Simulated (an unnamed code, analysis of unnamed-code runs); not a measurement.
Entries from a set of simulations; values are calculated unless marked as measured.

**A hop of O in YPO4 (I4_1/amd), charge +2**

The cell holds 47 atoms: 8 Y, 8 P and 31 O. Cell: a = 9.138 Å, b = 9.138 Å, c = 9.746 Å, α = 57.8°, β = 57.8°, γ = 64.5°. It derives from YPO4 (space group I4_1/amd). Nearest the centre at fractional (0.876, 0.375, 0.212): O36 at 1.39 Å, P12 at 1.66 Å, O43 at 2.19 Å, O27 at 2.21 Å, O47 at 2.88 Å, O31 at 2.90 Å, O35 at 2.91 Å, O20 at 3.00 Å. The cell carries charge +2.

```yaml
method: plane-wave PAW DFT, PBEsol; relaxation of all atoms of a defect supercell at fixed charge in a uniform background (and 1 further level or step)
program: unnamed code
settings_of_one_run: cutoff 420 eV, 1×1×1 k-mesh, smearing width 0.01 eV, hop length ideal 2.56956 Å
cost: 4 runs, 5.8 min in all on 4 threads of Arm Neoverse V1, shared host (the runs of this entry)
notes: The cell carries charge +2 in a uniform background. One k-point samples the zone, so gaps and level spacings can miss the band edges.
barrier_forward: 1.48 eV
barrier_backward: 1.48 eV
end_less_start: 0.00 eV
hop_length: 2.79 Å
band_iterations_as_the_log_counts_them: 10
```

The top of the band lies 1.48 eV above the start and 1.48 eV above the end, which are alike in energy and neighbours. With an assumed prefactor of 1e13 per second it gives one hop a second along this one path at about 570 K; whether such hops link up through the crystal wasn't checked.

[Logs are printed without paths, hosts, clocks, repeated set-up lines and the standing remarks that a program may print on its own settings, such as how far it seeks lower states.]

[Hosts, paths, dates, database ids (printed as entryN), source tags and the programs' standing remarks are cut or masked in the printed files.]
